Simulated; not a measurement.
# Collinear magnetic orders of KCrO2

Does KCrO2 prefer parallel or opposed moments?

Main program and level: unnamed code; PBEsol with U = 3.5 eV on Cr d; plane-wave spin-polarised DFT, collinear, PAW, self-consistent single point; PAW set soft_1.

Most raw output is cut from this account.

## 1. Set-up

Symmetry: R-3m, No. 166, trigonal system. The conventional cell has a = 3.044 Å, b = 3.044 Å, c = 17.892 Å, α = 90.00°, β = 90.00°, γ = 120.00°. K has 6 O at 2.63 Å nearest. Nearest to Cr lie 6 O at 2.04 Å. O has 3 Cr at 2.04 Å and 3 K at 2.63 Å nearest. Farther neighbours and most contacts between anions are not listed.

As a file:

```cif
data_structure
_symmetry_space_group_name_H-M 'R-3m:H'
_symmetry_Int_Tables_number 166
_cell_length_a 3.0443
_cell_length_b 3.0443
_cell_length_c 17.8922
_cell_angle_alpha 90.000
_cell_angle_beta 90.000
_cell_angle_gamma 120.000
_cell_volume 143.60
loop_
_atom_site_label
_atom_site_type_symbol
_atom_site_symmetry_multiplicity
_atom_site_Wyckoff_symbol
_atom_site_fract_x
_atom_site_fract_y
_atom_site_fract_z
_atom_site_occupancy
K1 K 3 a 0.00000 0.00000 0.00000 1
Cr1 Cr 3 b 0.66667 0.33333 0.83333 1
O1 O 6 c 0.33333 0.66667 0.89077 1
```

## 2. Start 1: ferro +

A self-consistent run from these starting moments shows which magnetic state they lead to.

All moments start parallel, the simplest order.

File input.yaml:

```yaml
crystal:
  lattice:
    - [1.522125, 0.8787992785, 5.9640666667]
    - [-1.522125, 0.8787992785, 5.9640666667]
    - [0.0, -1.757598557, 5.9640666667]
  atoms:
    - { symbol: K, position: [0.0, 0.0, 0.0] }
    - { symbol: Cr, position: [0.5, 0.5, 0.5], spin: 3.0 }
    - { symbol: O, position: [0.2241, 0.2241, 0.2241] }
    - { symbol: O, position: [0.7759, 0.7759, 0.7759] }
magnetization:
  spin_polarized: true
kpoints:
  mp_grid: { grid: [10, 10, 10] }
hamiltonian:
  xc: pbesol
  hubbard:
    sites: [{ species: Cr, l: d, u_eff: 3.5 }]
    projectors: ortho-atomic
  pseudopotentials: { kind: paw, paw: { folder: soft_1 }, xc_functional: pbe }
scf:
  occupations: { method: fermi_dirac, width: 0.05 }
checkpoint:
  write: ground.run
  compress: false
  write_wavefunctions: false
  write_every: 100000
```

The run is started by

```bash
> dft run input.yaml --threads 4 --pin off --max-ram 8192MiB --backend cpu --events-out ev --progress --plain --runs-dir out
```

The job ended after 9.1 s (4 threads of Arm Neoverse V1, shared host; peak memory 0.5 GiB).

Site moment by atom:

| atom | site moment (μB) |
| --- | --- |
| K1 | 0.00 |
| Cr2 | 2.53 |
| O3 | -0.04 |
| O4 | -0.04 |

The run ends ferromagnetic, with moments up to 2.53 μB.

## 3. Order 2, typed as antiferro q=(0,1/2,1/2) +−

Wavevectors q are in fractions of the reciprocal vectors of the first cell as typed.

Opposed moments come next; the k mesh has the same density, so that energies compare.

The shells start from the occupation matrices of the lowest run so far, in the hope that the orders share one orbital state.

This order needs a doubled cell of 8 atoms.

File input.yaml:

```yaml
crystal:
  lattice:
    - [1.522125, 0.8787992785, 5.9640666667]
    - [-3.04425, 1.757598557, 11.9281333334]
    - [-1.522125, -0.8787992785, 11.9281333334]
  atoms:
    - { symbol: K, position: [0.0, 0.0, 0.0] }
    - { symbol: K, position: [0.0, 0.5, 0.0] }
    - { symbol: Cr, position: [0.5, 0.0, 0.5], spin: 3.0 }
    - { symbol: Cr, position: [0.5, 0.5, 0.5], spin: -3.0 }
    - { symbol: O, position: [0.2241, 0.0, 0.2241] }
    - { symbol: O, position: [0.2241, 0.5, 0.2241] }
    - { symbol: O, position: [0.7759, 0.0, 0.7759] }
    - { symbol: O, position: [0.7759, 0.5, 0.7759] }
magnetization:
  spin_polarized: true
kpoints:
  mp_grid: { grid: [10, 5, 10] }
hamiltonian:
  xc: pbesol
  hubbard:
    occupation_matrices:
      a1_more:
        matrix:
          - [0.9897, 0.0, 0.0, 0.0, 0.0]
          - [0.0, 0.6068, 0.0, 0.0, 0.3083]
          - [0.0, 0.0, 0.6068, 0.3083, 0.0]
          - [0.0, 0.0, 0.3083, 0.7409, 0.0]
          - [0.0, 0.3083, 0.0, 0.0, 0.7409]
      a1_less:
        matrix:
          - [0.0773, 0.0, 0.0, 0.0, 0.0]
          - [0.0, 0.1679, 0.0, 0.0, -0.074]
          - [0.0, 0.0, 0.1679, -0.074, 0.0]
          - [0.0, 0.0, -0.074, 0.145, 0.0]
          - [0.0, -0.074, 0.0, 0.0, 0.145]
    sites:
      - { site: 2, l: d, u_eff: 3.5, starting_ns: [{ spin: up, occupation_matrix: a1_more }, { spin: down, occupation_matrix: a1_less }] }
      - { site: 3, l: d, u_eff: 3.5, starting_ns: [{ spin: up, occupation_matrix: a1_less }, { spin: down, occupation_matrix: a1_more }] }
    projectors: ortho-atomic
  pseudopotentials: { kind: paw, paw: { folder: soft_1 }, xc_functional: pbe }
scf:
  occupations: { method: fermi_dirac, width: 0.05 }
  lower_state_search: "off"
checkpoint:
  write: ground.run
  compress: false
  write_wavefunctions: false
  write_every: 100000
```

Run time: 20 s. Hardware: 4 threads; peak memory 1.2 GiB; 76 s of CPU time.

Site moment by atom:

| atom | site moment (μB) |
| --- | --- |
| K1 | 0.00 |
| K2 | 0.00 |
| Cr3 | 2.49 |
| Cr4 | -2.49 |
| O5 | 0.01 |
| O6 | -0.01 |
| O7 | 0.01 |
| O8 | -0.01 |

The run ends antiferromagnetic, with moments up to 2.49 μB, 2.00 meV an atom above the first run in free energy.

## 4. Run 3 (antiferro q=(1/2,1/2,1/2) +−)

The density is converged from the given moments; the state reached depends on that start.

The shells start from the occupation matrices of the lowest run so far, in the hope that the orders share one orbital state.

The cell is doubled to 8 atoms to hold this order.

This run holds the same structure in another cell (a 6.218 → 12.435 Å, b 12.435 → 12.057 Å, α 14.2 → 14.5°, β 24.8 → 14.2°, γ 28.3 → 14.2°).

input.yaml, the sections that differ from step 3:

```yaml
crystal:
  lattice:
    - [3.04425, 1.757598557, 11.9281333334]
    - [0.0, 1.757598557, 11.9281333334]
    - [1.522125, -0.8787992785, 11.9281333334]
  atoms:
    - { symbol: K, position: [0.0, 0.0, 0.0] }
    - { symbol: K, position: [0.5, 0.0, 0.0] }
    - { symbol: Cr, position: [0.75, 0.5, 0.5], spin: 3.0 }
    - { symbol: Cr, position: [0.25, 0.5, 0.5], spin: -3.0 }
    - { symbol: O, position: [0.88795, 0.2241, 0.2241] }
    - { symbol: O, position: [0.38795, 0.2241, 0.2241] }
    - { symbol: O, position: [0.61205, 0.7759, 0.7759] }
    - { symbol: O, position: [0.11205, 0.7759, 0.7759] }
kpoints:
  mp_grid: { grid: [5, 10, 10] }
# magnetization, hamiltonian, scf, checkpoint: as in step 3
```

Run time: 9.6 s. Hardware: 4 threads; peak memory 1.1 GiB; 37 s of CPU time.

Site moment by atom:

| atom | site moment (μB) |
| --- | --- |
| K1 | 0.00 |
| K2 | 0.00 |
| Cr3 | 2.53 |
| Cr4 | -2.53 |
| O5 | 0.04 |
| O6 | -0.04 |
| O7 | 0.04 |
| O8 | -0.04 |

The run ends antiferromagnetic, with moments up to 2.53 μB.

## 5. Start 4: antiferro q=(0,0,1/2) +−

To compare like with like, the orbital state of the lowest run so far is carried over.

The cell is doubled to 8 atoms to hold this order.

This run holds the same structure in another cell (a 12.435 → 6.218 Å, b 12.057 → 6.218 Å, c 12.057 → 12.435 Å, α 14.5 → 28.3°, β 14.2 → 28.3°, γ 14.2 → 28.3°).

input.yaml, the sections that differ from step 4:

```yaml
crystal:
  lattice:
    - [1.522125, 0.8787992785, 5.9640666667]
    - [-1.522125, 0.8787992785, 5.9640666667]
    - [0.0, -3.515197114, 11.9281333334]
  atoms:
    - { symbol: K, position: [0.0, 0.0, 0.0] }
    - { symbol: K, position: [0.0, 0.0, 0.5] }
    - { symbol: Cr, position: [0.5, 0.5, 0.25], spin: 3.0 }
    - { symbol: Cr, position: [0.5, 0.5, 0.75], spin: -3.0 }
    - { symbol: O, position: [0.2241, 0.2241, 0.11205] }
    - { symbol: O, position: [0.2241, 0.2241, 0.61205] }
    - { symbol: O, position: [0.7759, 0.7759, 0.38795] }
    - { symbol: O, position: [0.7759, 0.7759, 0.88795] }
kpoints:
  mp_grid: { grid: [10, 10, 5] }
# magnetization, hamiltonian, scf, checkpoint: as in step 4
```

The job ended after 17 s (4 threads; peak memory 1.1 GiB; 68 s of CPU time).

The run ends antiferromagnetic, with moments up to 2.49 μB, 1.99 meV an atom above the first run in free energy.

## 6. Order 5, typed as ferro +

The same order again, its shells started from the orbital state of the lowest run.

File input.yaml:

```yaml
crystal:
  lattice:
    - [1.522125, 0.8787992785, 5.9640666667]
    - [-1.522125, 0.8787992785, 5.9640666667]
    - [0.0, -1.757598557, 5.9640666667]
  atoms:
    - { symbol: K, position: [0.0, 0.0, 0.0] }
    - { symbol: Cr, position: [0.5, 0.5, 0.5], spin: 3.0 }
    - { symbol: O, position: [0.2241, 0.2241, 0.2241] }
    - { symbol: O, position: [0.7759, 0.7759, 0.7759] }
magnetization:
  spin_polarized: true
kpoints:
  mp_grid: { grid: [10, 10, 10] }
hamiltonian:
  xc: pbesol
  hubbard:
    occupation_matrices:
      a1_more:
        matrix:
          - [0.9897, 0.0, 0.0, 0.0, 0.0]
          - [0.0, 0.6068, 0.0, 0.0, 0.3083]
          - [0.0, 0.0, 0.6068, 0.3083, 0.0]
          - [0.0, 0.0, 0.3083, 0.7409, 0.0]
          - [0.0, 0.3083, 0.0, 0.0, 0.7409]
      a1_less:
        matrix:
          - [0.0773, 0.0, 0.0, 0.0, 0.0]
          - [0.0, 0.1679, 0.0, 0.0, -0.074]
          - [0.0, 0.0, 0.1679, -0.074, 0.0]
          - [0.0, 0.0, -0.074, 0.145, 0.0]
          - [0.0, -0.074, 0.0, 0.0, 0.145]
    sites:
      - { site: 1, l: d, u_eff: 3.5, starting_ns: [{ spin: up, occupation_matrix: a1_more }, { spin: down, occupation_matrix: a1_less }] }
    projectors: ortho-atomic
  pseudopotentials: { kind: paw, paw: { folder: soft_1 }, xc_functional: pbe }
scf:
  occupations: { method: fermi_dirac, width: 0.05 }
  lower_state_search: "off"
checkpoint:
  write: ground.run
  compress: false
  write_wavefunctions: false
  write_every: 100000
```

The job ended after 4.7 s (4 threads; peak memory 0.49 GiB).

The run ends ferromagnetic, with moments up to 2.53 μB.

It ends on the same state as the earlier run of this order.

## 7. Start 6: antiferro q=(0,1/2,1/2) +−

The same order again, its shells started from the orbital state of the lowest run.

File input.yaml:

```yaml
crystal:
  lattice:
    - [1.522125, 0.8787992785, 5.9640666667]
    - [-3.04425, 1.757598557, 11.9281333334]
    - [-1.522125, -0.8787992785, 11.9281333334]
  atoms:
    - { symbol: K, position: [0.0, 0.0, 0.0] }
    - { symbol: K, position: [0.0, 0.5, 0.0] }
    - { symbol: Cr, position: [0.5, 0.0, 0.5], spin: 3.0 }
    - { symbol: Cr, position: [0.5, 0.5, 0.5], spin: -3.0 }
    - { symbol: O, position: [0.2241, 0.0, 0.2241] }
    - { symbol: O, position: [0.2241, 0.5, 0.2241] }
    - { symbol: O, position: [0.7759, 0.0, 0.7759] }
    - { symbol: O, position: [0.7759, 0.5, 0.7759] }
magnetization:
  spin_polarized: true
kpoints:
  mp_grid: { grid: [10, 5, 10] }
hamiltonian:
  xc: pbesol
  hubbard:
    occupation_matrices:
      a1_more:
        matrix:
          - [0.9897, 0.0, 0.0, 0.0, 0.0]
          - [0.0, 0.6068, 0.0, 0.0, 0.3083]
          - [0.0, 0.0, 0.6068, 0.3083, 0.0]
          - [0.0, 0.0, 0.3083, 0.7409, 0.0]
          - [0.0, 0.3083, 0.0, 0.0, 0.7409]
      a1_less:
        matrix:
          - [0.0773, 0.0, 0.0, 0.0, 0.0]
          - [0.0, 0.1679, 0.0, 0.0, -0.074]
          - [0.0, 0.0, 0.1679, -0.074, 0.0]
          - [0.0, 0.0, -0.074, 0.145, 0.0]
          - [0.0, -0.074, 0.0, 0.0, 0.145]
    sites:
      - { site: 2, l: d, u_eff: 3.5, starting_ns: [{ spin: up, occupation_matrix: a1_more }, { spin: down, occupation_matrix: a1_less }] }
      - { site: 3, l: d, u_eff: 3.5, starting_ns: [{ spin: up, occupation_matrix: a1_less }, { spin: down, occupation_matrix: a1_more }] }
    projectors: ortho-atomic
  pseudopotentials: { kind: paw, paw: { folder: soft_1 }, xc_functional: pbe }
scf:
  occupations: { method: fermi_dirac, width: 0.05 }
  lower_state_search: "off"
checkpoint:
  write: ground.run
  compress: false
  write_wavefunctions: false
  write_every: 100000
```

Run time: 20 s. Hardware: 4 threads; peak memory 1.2 GiB; 76 s of CPU time.

The run ends antiferromagnetic, with moments up to 2.49 μB, 2.00 meV an atom above the first run in free energy.

It ends on the same state as the earlier run of this order.

## 8. Energies of the orders

Lowest of the starts tried; no proof of the ground state. Ranking, by row:

| typed order | final state | order kept | energy over the lowest (meV an atom) | energy (meV a magnetic atom) | largest moment (μB) | net moment (μB a cell) | atoms |
| --- | --- | --- | --- | --- | --- | --- | --- |
| antiferro q=(1/2,1/2,1/2) +- | antiferromagnetic | yes | 0 | 0 | 2.529 | 0 | 8 |
| ferro + | ferromagnetic | yes | 0.035 | 0.138 | 2.529 | 3 | 4 |
| antiferro q=(0,0,1/2) +- | antiferromagnetic | yes | 2.022 | 8.09 | 2.489 | 0 | 8 |
| antiferro q=(0,1/2,1/2) +- | antiferromagnetic | yes | 2.035 | 8.139 | 2.489 | 0 | 8 |

## 9. Do the couplings give these energies?

Couplings from a run on the lowest state (constrained moments), for some of the shells:

| pair | distance (Å) | mean J (meV) | range within the shell (meV) |
| --- | --- | --- | --- |
| Cr–Cr | 3.04 | 1.20 | 0 |
| Cr–Cr | 5.27 | 0.00603 | 0 |
| Cr–Cr | 6.09 | -0.224 | 0 |
| Cr–Cr | 6.22 | -0.00543 | 0 |
| Cr–Cr | 6.92 | -0.0051 | 0 |
| Cr–Cr | 7.56 | -0.00159 | 0 |
| Cr–Cr | 8.05 | 0.00288 | 0 |
| Cr–Cr | 8.70 | 5.4e-4 | 0 |

With E = −Σ J e·e over ordered pairs, summed pair by pair out to 11.05 Å, the orders cost (meV a magnetic atom):

| typed order | self-consistent | from the couplings |
| --- | --- | --- |
| antiferro q=(1/2,1/2,1/2) +- | 0.0 | 0.0 |
| ferro + | 0.1 | 0.2 |
| antiferro q=(0,0,1/2) +- | 8.1 | 9.7 |
| antiferro q=(0,1/2,1/2) +- | 8.1 | 9.8 |

## 10. Results

- lowest state found: antiferromagnetic (typed antiferro q=(1/2,1/2,1/2) +−)
- largest site moment in that state: 2.53 μB
- net moment a cell in that state: 0 μB
- next state: ferromagnetic, 0.138 meV a magnetic atom higher

What this shows: Of the runs that finished, the antiferromagnetic state from the start «antiferro q=(1/2,1/2,1/2) +−» lies lowest, with moments up to 2.53 μB, 0.14 meV a magnetic atom below the next, a ferromagnetic state. The two lowest states lie so close that the mesh, the functional or spin–orbit coupling could swap them. The moments on Cr change by no more than 2 % between the orders, so they keep their size. The couplings rank the orders as the self-consistent runs do; the largest miss is 1.61 meV, on an order at 8.14 meV.

Caveats: Only the starts of this study were tried; further patterns, canted and longer-period orders are not in the ranking. The cell is a database entry; whether it is the phase that this substance takes at low temperature was not checked, so the results belong to this structure alone. The program's own search for lower states was off in the run that this rests on.

[Logs and program files are shortened in this print: banners, set-up blocks, solver, clock and traceback lines can be left out without a mark of their own.]

[Logs are printed without paths, hosts, clocks, repeated set-up lines and the standing remarks that a program may print on its own settings, such as how far it seeks lower states.]

[Hosts, paths, dates, database ids (printed as entryN), source tags and the programs' standing remarks are cut or masked in the printed files.]

[Where a cell is said to come from a database of computed structures, the database is the Materials Project.]
